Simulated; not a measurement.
## Ge (Fd-3m, 2 atoms in the cell): free strain along [111] against strain, fitted and tested on a withheld row

System: Ge (Fd-3m, 2 atoms in the cell), 2 Ge in the cell. From the study “Ge (Fd-3m, 2 atoms in the cell) under biaxial strain in the (111) plane”.

Method: DFT PBEsol, scalar-relativistic, plane waves, PAW; PAW set soft_1. Settings shared by all rows: cutoff 420 eV, Gaussian occupations. At strain (%) 1, 2, 3 and 4 the gap on the mesh is under 0.05 eV, where mesh and smearing no longer suit, so these members are left out. The PAW files were made for PBE; the program adapts parts of them to the functional of the run, but their partial waves stay those of PBE, an approximation that was not tested in this session. Only the zone centre was solved, so an instability at another wavevector cannot show here. The k mesh is shifted off Γ, so the gap on the mesh misses a band edge that lies there.

Stress is positive in compression; energies are extrapolated to zero smearing, and E0 is that at rest; members with a gap under 0.05 eV are left out; the edges not held and the atoms are relaxed in each cell; all runs use 12×12×12 k points and Gaussian smearing of 0.015 eV.

The table, with one value held back:

```
strain (%)  free strain along [111] (%)
        -4                        1.605
        -3                            ?
        -2                        0.757
        -1                        0.363
         0                        0.000
```

**Question.** Fit the rows given and predict the free strain along [111] at strain = -3 %.

**Law.** A free edge answers a strain in proportion at first, so a parabola holds the ratio and its change. In symbols, y = c0 + c1 x + c2 x², both in %, with free strain along [111] in %.

**Fit.** Least squares on 4 rows gives c0 = -9.0000e-4, c1 = -0.35455 and c2 = 0.01175.

```
strain (%)  computed      fit  computed − fit
        -4     1.605   1.6053         -0.0003
        -2     0.757   0.7552          0.0018
        -1     0.363   0.3654         -0.0024
         0     0.000  -0.0009          0.0009
```

At zero strain the ratio is −c1 = 0.355, the biaxial relaxation ratio of this plane.

**Prediction.** At strain = -3 % the law predicts 1.1685 %. The computed value is 1.171 %, 0.0025 above the prediction (0.2 % of it). The row lies between fitted rows, so this is an interpolation.

Measured cost of this study's runs, whether or not they are used above (PBEsol, Ge, 2 atoms, cutoff 420 eV), all on 4 threads of Arm Neoverse V2, shared host:

| run | k-mesh | runs | wall time |
| --- | --- | --- | --- |
| cell relaxation | 14×14×14 | 1 | 4.3 s |
| cell relaxation | 12×12×12 | 5 | 6.1 to 8.5 s each |
| DFPT phonons | 12×12×12 | 5 | 16 to 18 s each |

[Logs are printed without paths, hosts, clocks, repeated set-up lines and the standing remarks that a program may print on its own settings, such as how far it seeks lower states.]

[Hosts, paths, dates, database ids (printed as entryN), source tags and the programs' standing remarks are cut or masked in the printed files.]
